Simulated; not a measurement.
**NaYS2: unfolded bands**

How much of the parent's band structure survives the superstructure in NaYS2?

Program: an electronic-structure code. Level of theory: DFT, LDA, plane-wave PAW, default files, scalar-relativistic. Results are calculated unless marked as measured.

### 1. Starting point

The structure is trigonal, space group R-3m (No. 166). Conventional cell: a = 3.960 Å, b = 3.960 Å, c = 19.867 Å, α = 90.00°, β = 90.00°, γ = 120.00°. Nearest to Y lie 6 S at 2.74 Å. Nearest to S lie 3 Y at 2.74 Å and 3 Na at 2.91 Å. Nearest to Na lie 6 S at 2.91 Å. Farther neighbours and most contacts between anions are not listed.

### 2. Unfolding onto the small cell

The supercell folds the bands of 2 small cells together. Projecting each state on the small cell's wave vectors undoes that and gives the initial-state part of what angle-resolved photoemission maps, without matrix elements.

input.yaml

```yaml
crystal:
  lattice:
    - [1.9802, 1.143269003, 6.6223333333]
    - [-1.9802, 1.143269003, 6.6223333333]
    - [0.0, -2.2865380061, 6.6223333333]
  atoms:
    - { symbol: "Y", position: [0.5, 0.5, 0.5] }
    - { symbol: S, position: [0.7574, 0.7574, 0.7574] }
    - { symbol: S, position: [0.2426, 0.2426, 0.2426] }
    - { symbol: Na, position: [0.0, 0.0, 0.0] }
kpoints:
  mp_grid: { grid: [8, 8, 8] }
  band_path:
    path:
      - [[0.0, 0.0, 0.0], [0.5, 0.5, 0.5], [0.813464, 0.186536, 0.5]]
      - [[0.5, -0.186536, 0.186536], [0.5, 0.0, 0.0], [0.0, 0.0, 0.0], [0.343268, -0.343268, 0.0]]
      - [[0.656732, 0.0, 0.343268], [0.5, 0.0, 0.5], [0.0, 0.0, 0.0]]
    npoints: 7
scf:
  occupations: { method: fermi_dirac, width: 0.02 }
  n_extra_bands: 10
hamiltonian:
  xc: lda
  pseudopotentials: { kind: paw }
output:
  forces: true
  stress: true
  dos:
    projected: true
    de: 0.05
    e_range: [-30, 12]
    nscf_kmesh: { grid: [10, 10, 10] }
  fatbands: true
  eigenstates:
    kpoints:
      - [0.0, 0.0, 0.0]
      - [-0.04231408, -0.04296675, -0.0839755]
      - [-0.08462817, -0.0859335, -0.167951]
      - [-0.12694225, -0.12890025, -0.2519265]
      - [-0.16925633, -0.171867, -0.335902]
      - [-0.21157042, -0.21483375, -0.4198775]
      # [... 46 more points ...]
      - [-0.33844967, -0.42828867, 0.07960633]
      - [-0.42310933, -0.47194483, 0.03595017]
    e_range: [-9.0, 7.0]
    unfold: { supercell_matrix: [[-1, 2, 0], [0, 2, -1], [-1, 2, -1]] }
```

Started as:

```sh
dft run input.yaml --threads 4 --pin off --max-ram 8192MiB --backend cpu --events-out ev --progress --plain --runs-dir out
```

Numbers of over 12 decimals in the logs are rounded to 6 here.

What it wrote:

```text
basis.fft_grid_basis auto: the FFT boxes are laid along the combinations [[1, 0, -1], [0, 1, -1], [0, 0, 1]] of the cell's own vectors, 3.960, 3.960 and 7.006 Å long. The dense box has 27×27×48 points. Along the cell's own vectors, as sized, it would have 48×48×48, 3.16 times as many. Of the 12 symmetry operations that the crystal satisfies within crystal.symmetry.tolerance (time reversal apart; of a slab, those that [...]
scf.n_extra_bands = 10 over 16 filled bands (N_el = 32.0): the run solves 26 bands
Engine: dft, x86_64-unknown-linux-gnu
Pseudopotentials: kind: paw
Pseudopotential: Y, paw, valence charge 11, recommended cutoff 420 eV (normal), Y.paw
Pseudopotential: S, paw, valence charge 6, recommended cutoff 420 eV (normal), S.paw
Pseudopotential: Na, paw, valence charge 9, recommended cutoff 420 eV (normal), Na.paw
Functional definition: SPW92
  exchange = slater_x
  correlation = pw_c
Crystal: 4 atoms, lattice volume = 89.954 Å³
Basis set: ecut = 420 eV, 1763 PW (Γ), FFT grids on a1−a3, a2−a3, a3
Bands: 26, of which v1, the nominal top of the filled ones, is band 16 counted from 1 (15 counted from 0)
Symmetry: 12 space group operations
Space group: R-3m (ITA 166), of the structure as read, at distance tolerance 4.5e-5 Å
k-points: 65 of 512
Non-local potential: Y, projectors of the file, l = 0: 3, l = 1: 2, l = 2: 2, l = 3: 1
Non-local potential: S, projectors of the file, l = 0: 2, l = 1: 2, l = 2: 2
Non-local potential: Na, projectors of the file, l = 0: 3, l = 1: 2, l = 2: 1
PAW form: soft (Blöchl's): semilocal exchange-correlation on the pseudo side does not see the compensation charge
PAW frozen core: Y, regenerated for the run's functional, and the local potential with it (the file was generated under x = pbe(κ = 0.804, μ = 0.219515), c = pbe(β = 0.066725))
PAW frozen core: S, regenerated for the run's functional, and the local potential with it (the file was generated under x = pbe(κ = 0.804, μ = 0.219515), c = pbe(β = 0.066725))
PAW frozen core: Na, regenerated for the run's functional, and the local potential with it (the file was generated under x = pbe(κ = 0.804, μ = 0.219515), c = pbe(β = 0.066725))
PAW one-centre angular grid: Y, 590 points (default); XC on 64 Gauss nodes
PAW one-centre angular grid: S, 110 points (default); XC on 64 Gauss nodes
PAW one-centre angular grid: Na, 110 points (default); XC on 64 Gauss nodes
Initial density: superposition of atomic densities (neutral atoms: chi_scale 0, normalization atom), corrected by the library's trained network
Initial wavefunctions: pseudopotential atomic-orbital guess
Functional: x = slater, c = lda
SCF iter   1: F=—  HF=-6958.878442 eV  |F-HF|=—  |Δ(HF+E_count)|=         —  Δρ=6.73e-3  dr2=3.82e-2  ethr=1.77e-3  ⟨swp⟩=7.7  Hψ=8176  notcnv=0  defer=3
preconditioner: auto → Resta (q_TF=auto, 2.297 Å⁻¹)  ε∞=3.4  [insulator: Δε(μ)=2.008 eV  Ē_g=10.174 eV  σ=0.020 eV  W_gap=1.00  n_scr=22 (ndim 8)  ℏωp=15.7 eV  f_vac=0.001  D(μ)=0.00/eV (n_scr^D=0)  ε∞_Penn≈3.4]
SCF iter   2: F=—  HF=-6958.866720 eV  |F-HF|=—  |Δ(HF+E_count)|=   1.17e-2  Δρ=2.89e-3  dr2=5.27e-3  ethr=1.19e-4  ⟨swp⟩=2.1  Hψ=3546  notcnv=0  defer=233
SCF iter   3: F=—  HF=-6958.865374 eV  |F-HF|=—  |Δ(HF+E_count)|=   1.35e-3  Δρ=8.92e-4  dr2=5.69e-4  ethr=1.65e-5  ⟨swp⟩=1.6  Hψ=2114  notcnv=0  defer=234
SCF iter   4: F=—  HF=-6958.865263 eV  |F-HF|=—  |Δ(HF+E_count)|=   1.12e-4  Δρ=1.08e-4  dr2=8.67e-6  ethr=1.78e-6  ⟨swp⟩=1.9  Hψ=1714  notcnv=0  defer=234
SCF iter   5: F=—  HF=-6958.865261 eV  |F-HF|=—  |Δ(HF+E_count)|=   1.75e-6  Δρ=3.72e-5  dr2=9.55e-7  ethr=2.71e-8  ⟨swp⟩=2.1  Hψ=2470  notcnv=0  defer=234
SCF iter   6: F=-6958.865261 eV  HF=-6958.865261 eV  |F-HF|=4.87e-9  |Δ(HF+E_count)|=   1.83e-7  Δρ=5.95e-6  dr2=2.86e-8  ethr=3.13e-10  ⟨swp⟩=7.5  Hψ=8417  notcnv=0
SCF 1 converged in 6 iterations: F = -6958.865261 eV  dr2 = 2.86e-8
  greatest PAW one-centre occupation: 0.999 electrons in one spin orbital (limit 2), on the Na atom at site 3 (counted from 0), in its partial waves of l = 0
NSCF: frozen V_eff on 52 k-points
NSCF: frozen V_eff on 116 k-points
[...]
SCF converged after 6 iterations
Free energy (F): -6958.865261 eV
Harris-Foulkes:  -6958.865261 eV  (|F-HF|=4.87e-9)
Internal energy: -6958.865261 eV  (E = F + TS)
E sigma→0 (E₀):  -6958.865261 eV
Fermi energy:    6.497141 eV
--- Per-component energies (eV) ---
  E_band       = -332.465825
  E_kinetic    = 641.839145
  E_local      = -2139.654502  (includes V_loc(G=0)·N_el)
  E_nonlocal   = 228.512103
  E_hartree    = 735.484069
  E_xc         = -404.493528
  E_vxc        = -426.407443  (∫ρ·V_xc dr)
  E_paw        = -4106.534872  (= ΣΔE_a)
  E_vpaw       = -107.722201  (= ΣTr[D̂ρ^β])
  E_aug_tail   = -0.000021  (compensation charges beyond the density's cutoff)
  E_ewald      = -1914.794526
  E_core_change = 0.776871  (= ΣΔE_core)
  E_smearing   = -0.000000  (= −TS)
  E_closure    = -0.000000  (closes the sum)
  Σ components = -6958.865261   (vs F -6958.865261, Δ=0.00e0)
--- Forces (eV/Å), atoms counted from 1 ---
  atom   1  Y      0.00000000     0.00000000    -0.00000000
  atom   2  S      0.00000000    -0.00000000     0.17730718
  atom   3  S      0.00000000     0.00000000    -0.17730718
  atom   4  Na    -0.00000000     0.00000000    -0.00000000
  max |Σ_I F_I| component: 4.63e-18 eV/Å
--- Stress (GPa, compression-positive) ---
       -3.202711       0.000000      -0.000000
        0.000000      -3.202711      -0.000000
       -0.000000      -0.000000      -3.032794
  P = ⅓ Tr σ = -3.1461 GPa (-31.461 kbar)
--- Band table (eV; the first three rows and the last of 65) ---
  k-point 0: bands = [... 12 lower, 3.8193, 5.2867, 5.4428, 5.4428, 8.7969, 8.7969, 9.2175, 9.3296, ... 6 higher]
  k-point 1: bands = [... 12 lower, 3.8638, 4.7655, 5.2523, 5.3330, 8.6838, 9.1173, 9.3227, 9.9527, ... 6 higher]
  k-point 2: bands = [... 12 lower, 3.6261, 3.9332, 4.9328, 5.0741, 8.3818, 9.7123, 9.7681, 10.4290, ... 6 higher]
  k-point 64: bands = [... 12 lower, 3.8737, 3.8737, 5.3320, 5.3320, 8.8382, 8.8382, 9.0124, 10.9083, ... 6 higher]
```

Wall time 15 s (4 threads of AMD EPYC 7571, shared host); peak memory 0.48 GiB.

Reading the cycles: dr2 is the Hartree energy of the density residual (eV), the measure of convergence; HF is the Harris–Foulkes estimate of the energy, which meets the free energy F at convergence.

This step gave:

| Quantity | Value |
| --- | --- |
| free energy | -6958.8653 eV |
| Fermi energy | 6.497 eV |
| symmetry operations | 12 |
| pressure | -3.146 GPa |
| gap on the k-mesh | 2.103 eV |
| zero of energy | valence-band maximum |
| share of occupied states in no projected shell | 0.0038 of the occupied states in the window |
| gap on the path | 2.103 eV |
| least direct gap on the path | 2.925 eV |
| valence top on path | 0 eV |

A(k,E), total over k along the path and E. Zero: valence-band maximum.

Ten even steps from '_' (0.00 eV⁻¹) to '@' (3.23 eV⁻¹), each cell a mean:
```
____......::::..--::..====..________......::..::....::::::..
::::::::::::..------..__..::::..::::..--++::..::::..__..::..
::::..__..--====::....::::..--::::::--==..--==--::::..::::==
__..::--==::::::::....::::==----__..--..--==------::::::::::
++====--__________..----::..::==++++====::______..::::..____
**++..____________::..__::--==++****--____________......____
____..::..______::____________________....______..____....__
________..::::::____________________________..__________..::
____________________________________________________________
____________________________________________________________
@@**::______________________::**@@%%==..____________________
..==++********==--::____::======..::------..__....______--++
____::..::::::--::::==++==::--..____::::--++**++====--==++::
__..::::......::++++::::::--::..____..--..____..--++%%**--::
______..::--::....::==----..__________..--______::::......::
________________________________________..------..__________
____________________________________________________________
____________________________________________________________
____________________________________________________________
____________________________________________________________
____________________________________________________________
____________________________________________________________
```
Columns: k along the path (Å⁻¹) from 0 to 4.99 (not evenly spaced); rows upwards: E (eV) from -7.65 to 7.05.

The electronic bands at the labelled points (eV, zero at the valence-band maximum; v1 is the highest filled band, c1 the lowest empty one):

```tsv
point	v4	v3	v2	v1	c1	c2	c3	c4
Γ	-1.62	-0.16	0.00	0.00	3.35	3.35	3.77	3.89
0.43 of the way	-1.60	-0.65	-0.04	-0.04	3.37	3.37	3.71	4.45
T	-1.57	-1.57	-0.11	-0.11	3.40	3.40	3.57	5.46
0.43 of the way	-1.57	-1.21	-0.80	-0.51	3.20	3.39	4.70	4.70
H2	-2.15	-1.66	-1.26	-0.96	3.61	4.07	4.64	5.69
jump to H0	-2.15	-1.66	-1.26	-0.96	3.61	4.07	4.64	5.69
0.57 of the way	-1.84	-1.39	-1.23	-1.22	3.18	4.71	4.90	5.41
L	-1.89	-1.56	-1.13	-0.69	2.60	5.11	5.19	6.01
0.57 of the way	-1.52	-1.50	-0.43	-0.25	3.03	4.12	4.13	4.88
Γ	-1.62	-0.16	0.00	0.00	3.35	3.35	3.77	3.89
0.57 of the way	-2.18	-1.52	-1.08	-0.68	3.62	3.74	4.78	5.16
S0	-2.29	-1.61	-1.30	-1.00	3.64	4.33	4.39	5.61
jump to S2	-2.29	-1.61	-1.30	-1.00	3.64	4.33	4.39	5.61
0.57 of the way	-1.62	-1.33	-1.25	-0.79	2.54	4.60	4.91	5.84
F	-1.46	-1.28	-0.87	-0.82	2.10	5.07	5.07	5.20
0.43 of the way	-1.83	-1.48	-0.61	-0.46	2.75	4.17	4.45	5.74
Γ	-1.62	-0.16	0.00	0.00	3.35	3.35	3.77	3.89
```

Of the projections kept (Y s, Y d, S s, S p, Na s, not projected), the largest for each band there; the rest of the weight can lie on other orbitals:

```tsv
point	v4	v3	v2	v1	c1	c2	c3	c4
Γ	S p 0.68	S p 0.98	S p 0.99	S p 0.99	Y d 0.94	Y d 0.94	Y d 0.63	S s 0.34
T	S p 0.67	S p 0.67	S p 0.99	S p 0.99	Y d 0.95	Y d 0.95	Y d 0.60	not projected 0.39
H2	S p 0.78	S p 0.88	S p 0.85	S p 0.91	Y d 0.84	Y d 0.71	Y d 0.82	Na s 0.40
H0	S p 0.78	S p 0.88	S p 0.85	S p 0.91	Y d 0.84	Y d 0.71	Y d 0.82	Na s 0.40
L	S p 0.76	S p 0.72	S p 0.95	S p 0.97	Y d 0.77	Y d 0.83	Y d 0.98	not projected 0.87
Γ	S p 0.68	S p 0.98	S p 0.99	S p 0.99	Y d 0.94	Y d 0.94	Y d 0.63	S s 0.34
```

Peaks of A(k,E) at the labelled points: for each region the eleven nearest the zero at most, each over 6 % of that point's highest, and the highest may be left out; weight and spread sum the levels within three half widths or 0.3 eV, so near peaks share levels. Peaks of the spectral function, the first 40 of 52 rows:

```tsv
point	weight on	E (eV)	A (1/eV)	weight near the peak	rms spread of levels (eV)
Γ	total	-1.63	0.927	0.278	0
Γ	total	-0.01	6.889	2.771	0.072
Γ	total	3.35	4.413	1.316	0
Γ	total	3.85	4.099	1.57	0.055
Γ	total	5.29	0.512	0.094	0
Γ	total	5.73	3.828	1.191	0
X	total	-2.35	3.003	0.931	0
X	total	-1.29	0.915	0.264	0.087
X	total	-0.85	5.64	1.853	0.024
X	total	2.11	2.318	0.728	0
X	total	5.07	2.618	1.106	0.073
X	total	5.65	2.591	0.763	0
X	total	6.51	1.81	0.547	0
U	total	-2.89	0.848	0.237	0
U	total	-2.11	3.923	1.493	0.049
U	total	-1.53	1.959	0.56	0
U	total	-0.91	1.271	0.74	0.112
U	total	-0.69	1.61	0.74	0.112
U	total	2.67	1.772	0.552	0
U	total	4.89	2.555	0.878	0.034
U	total	5.57	1.517	0.436	0
U	total	6.09	1.623	0.454	0
U	total	6.51	1.756	0.478	0
U	total	6.95	2.4	0.708	0
K	total	-2.85	0.35	0.066	0
K	total	-2.29	2.875	1.66	0.11
K	total	-2.09	3.495	1.66	0.11
K	total	-1.69	1.742	0.455	0
K	total	-1.25	0.738	0.138	0
K	total	-0.89	2.355	0.712	0
K	total	3.29	2.269	0.71	0
K	total	4.45	2.369	0.746	0.013
K	total	5.93	2.415	1.029	0.065
L	total	-3.43	2.957	0.924	0
L	total	-2.35	0.308	0.069	0
L	total	-1.45	3.558	1.739	0.088
L	total	-1.31	3.429	1.739	0.088
L	total	-0.87	0.658	0.143	0.024
L	total	2.09	0.874	0.272	0
L	total	5.07	4.782	1.892	0.063
```

Edge weights, by row:

```tsv
state (among the solved points)	E (eV)	k1	k2	k3	weight
valence top	0	0	0	0	0.95
valence top	0	0	0.5	0	0.05
conduction bottom	2.103	0.496	0	0.496	0.728
conduction bottom	2.103	0.496	0.5	0.496	0.272
```

The DOS has structure finer than the step of the table below, so its rows give means over 2 eV, whole bins alone (the curve runs from -23.8 to 8.18 eV). Peaks (eV: height): total -22.3: 60, -21.3: 32.5, -10.6: 11.7, -1.5: 10.2; S 3p -2.7: 3.22, -2.3: 4.66, -1.5: 7.84, -0.8: 4.95; S 3s -10.6: 10.2; Y 4d -1.5: 2.18, 3.3: 2.31, 5.1: 4.38, 5.7: 1.97; Y 5s -10.8: 0.326, -2.7: 0.310, 7.5: 0.385, 8.1: 0.397.

* holds the states left over by the projection beside any projected weight of its own, shared among the starred shells. DOS against E, zero at the valence-band maximum; means over each step; 7 of 10 lines; values in states/eV/cell:

```tsv
E (eV)	total	S 3p	S 3s	Y 4d	Y 5s	Na 3s	Y 5p*
-22	6.00	0.0419	0.0162	0.00665	0.00468	0.00425	0
-20	0	0	0	0	0	0	0
-18	0	0	0	0	0	0	0
-16	0	0	0	0	0	0	0
-14	0	0	0	0	0	0	0
-12	0.274	0.00101	0.190	0.00337	0.0570	0.0194	0.00247
-10	1.73	0.00241	1.44	0.159	0.0522	0.0449	0.0235
-8	0	0	0	0	0	0	0
-6	0	0	0	0	0	0	0
-4	0.243	0.161	0.00232	0.0454	0.0233	0.0105	6.4e-4
-2	4.26	3.30	0.0450	0.664	0.102	0.0863	0.0448
0	1.50	1.38	0.00707	0.0667	0.00418	0.00740	0.0192
2	0.459	0.0559	0.00294	0.351	0.0102	0.0113	0.0138
4	2.48	0.235	0.0745	1.80	0.0477	0.158	0.0828
6	3.04	0.356	0.132	1.30	0.160	0.301	0.395
```

Simulated valence spectra by photon energy, shown to 13 eV, since a deeper line would dwarf them at some energies; the 100 % can be that line's tail at the edge; this run's widths, added to any smearing of the DOS itself: Gaussian 0.2 eV, Lorentzian 0.2 eV plus 0.05 an eV of depth. Intensity against binding energy, zero at the valence-band maximum; values in % of the maximum within 13 eV:

```tsv
binding energy (eV)	21.2 eV	40.8 eV	60 eV	1486.7 eV	5950 eV
-1	1.54	1.92	2.33	1.25	0.570
0	10.8	10.2	15.3	7.05	2.19
1	66.5	62.7	84.7	40.8	12.3
2	56.9	57.5	59.2	32.4	10.4
3	35.2	37.0	36.2	21.2	8.70
4	2.93	3.84	3.94	2.42	1.27
5	1.04	2.10	2.17	1.50	1.04
6	0.556	1.87	1.91	1.50	1.21
7	0.350	2.09	2.10	1.88	1.65
8	0.241	2.84	2.78	2.88	2.68
9	0.177	5.21	4.95	6.02	5.84
10	-	20.6	19.1	26.8	26.6
11	-	57.7	52.5	76.3	76.6
12	-	9.96	9.42	12.0	11.9
```

Maxima picked by a test of local sharpness, so broad peaks and shoulders can be missing; peaks within 0.45 eV of a curve's cut are left out. Valence peaks, by row:

```tsv
photon energy (eV)	binding energy (eV)	height (% of the maximum within 13 eV)	main shell	its share (%)
21.2	2.345	58.36	S 3p	64.79
21.2	1.545	100	S 3p	58.12
40.8	21.4	350.3	Y 4p	83.17
40.8	10.7	75.46	S 3s	79.79
40.8	2.345	58.67	S 3p	53.68
40.8	1.545	100	Y 4d	49.49
60	22.3	461.2	Na 2p	96.06
60	10.7	68.54	S 3s	94.13
60	2.345	65.4	S 3p	91.37
60	1.495	100	S 3p	92.36
60	0.9451	84.91	S 3p	95.62
1487	21.35	241.6	Y 4p	93.87
1487	10.7	100	S 3s	94.14
1487	2.345	35.21	S 3p	69.83
1487	1.495	54.39	S 3p	69.87
5950	21.35	213	Y 4p	98.44
5950	10.7	100	S 3s	96.38
5950	2.395	12.59	S 3p	50.17
5950	1.495	15.82	S 3p	62.18
```

The intensity has structure finer than the step of the table below, so its rows give means over 1 eV, whole bins alone (the curve runs from -23.8 to 1.38 eV). Peaks (eV: height): Y L-beta2 -10.7: 24.2, -1.7: 99.9; S K-beta -1.4: 99.9; S K-beta, E along x -1.4: 101; S K-beta, E along y -1.4: 101; S K-beta, E along z -1.1: 102.

Shapes are the site's partial DOS without matrix elements, which overweights lines from ligand s bands. Table of intensity by emission energy less the core level's binding energy, zero at the valence-band maximum; means over each step; values in % of the unpolarised maximum:

```tsv
emission energy less the core level's binding energy (eV)	Y L-beta2	S K-beta	S K-beta, E along x	S K-beta, E along y	S K-beta, E along z	S L2,3
-23	0.701	0.298	0.301	0.301	0.293	0.171
-22	1.03	0.681	0.693	0.693	0.658	0.451
-21	1.13	0.806	0.849	0.849	0.718	0.559
-20	0.914	0.362	0.382	0.382	0.323	0.245
-19	0.840	0.208	0.215	0.215	0.195	0.210
-18	0.907	0.169	0.172	0.172	0.163	0.242
-17	1.07	0.163	0.165	0.165	0.159	0.313
-16	1.36	0.171	0.173	0.173	0.169	0.436
-15	1.86	0.189	0.190	0.190	0.187	0.665
-14	2.80	0.216	0.216	0.216	0.215	1.15
-13	4.92	0.255	0.255	0.255	0.255	2.50
-12	10.8	0.322	0.319	0.319	0.330	9.97
-11	21.7	0.441	0.436	0.436	0.452	67.5
-10	17.1	0.491	0.491	0.491	0.491	29.9
-9	8.23	0.593	0.595	0.595	0.589	4.21
-8	5.50	0.792	0.796	0.796	0.784	1.60
-7	5.32	1.13	1.14	1.14	1.12	0.848
-6	6.84	1.78	1.79	1.79	1.75	0.529
-5	11.3	3.29	3.33	3.33	3.22	0.369
-4	25.1	9.19	9.38	9.38	8.81	0.310
-3	60.7	41.9	42.3	42.3	40.9	1.17
-2	93.6	80.0	81.6	81.6	76.9	1.62
-1	75.0	91.7	90.2	90.2	94.7	1.53
0	30.8	33.9	32.5	32.5	36.8	0.229
```

Window up to 8.2 eV. Shell moments, by row:

```tsv
element	shell	occupied states an atom	centre of occupied part (eV)	rms width of occupied part (eV)	centre up to the window's top (eV)	rms width up to the window's top (eV)
Y	5s	0.4867	-6.693	4.705	1.651	7.098
Y	4p	5.863	-21.32	0.06543	-21.32	0.06543
Y	5p*	0.1813	-4.161	4.201	5.752	3.483
Y	4d	1.89	-3.541	3.717	3.041	3.912
S	3s	1.702	-10.57	1.903	-8.456	5.774
S	3p	4.888	-1.74	2.005	-0.7117	3.19
Na	3s	0.3455	-6.002	4.804	3.21	5.51
Na	2p	5.988	-22.3	0.01818	-22.3	0.01818
Na	3p*	0.06304	-2.248	2.666	6.401	2.037
```

Recipe: projected DOS times atomic cross section and asymmetry factor (unpolarised light, 90° from the beam), occupied states only, Fermi edge at 77 K, a Lorentzian width of 0.2 eV growing by 0.05 eV per eV of binding energy, and a resolution of 0.2 eV. Curves are cut 10 eV under the photon energy, above any shell that the free atom's threshold puts out of reach, or at the lower edge of the window: 9.6 eV at 21.2 eV, 23.8 eV at 40.8 eV, 23.8 eV at 60 eV, 23.8 eV at 1486.7 eV and 23.8 eV at 5950 eV. A star in tables and legends marks shells that hold the states left over by the projection (0.4 % of the filled ones), a stand-in for orbitals that the files don't project on. Matrix elements of the solid and inelastic losses aren't modelled, nor non-dipole terms, which matter above 3 keV.

Share of each shell in the spectrum's area (%), by photon energy:

```tsv
shell	21.2 eV	40.8 eV	60 eV	1486.7 eV	5950 eV
Y 4p	0.0	48.4	8.4	57.2	68.7
Y 4d	33.1	7.8	0.8	3.4	1.0
S 3s	0.0	7.2	7.0	17.2	22.8
S 3p	66.7	9.2	15.8	11.0	3.7
Na 2p	0.0	27.1	67.7	10.5	2.4
```

(Part 1 of 2 ends here.)

[Logs are printed without paths, hosts, clocks, repeated set-up lines and the standing remarks that a program may print on its own settings, such as how far it seeks lower states.]

[Hosts, paths, dates, database ids (printed as entryN), source tags and the programs' standing remarks are cut or masked in the printed files.]

[Maps of the electrostatic potential energy from the program leave out the sawtooth potential of an applied field or a dipole correction, so their vacuum need not be flat; work functions include it.]
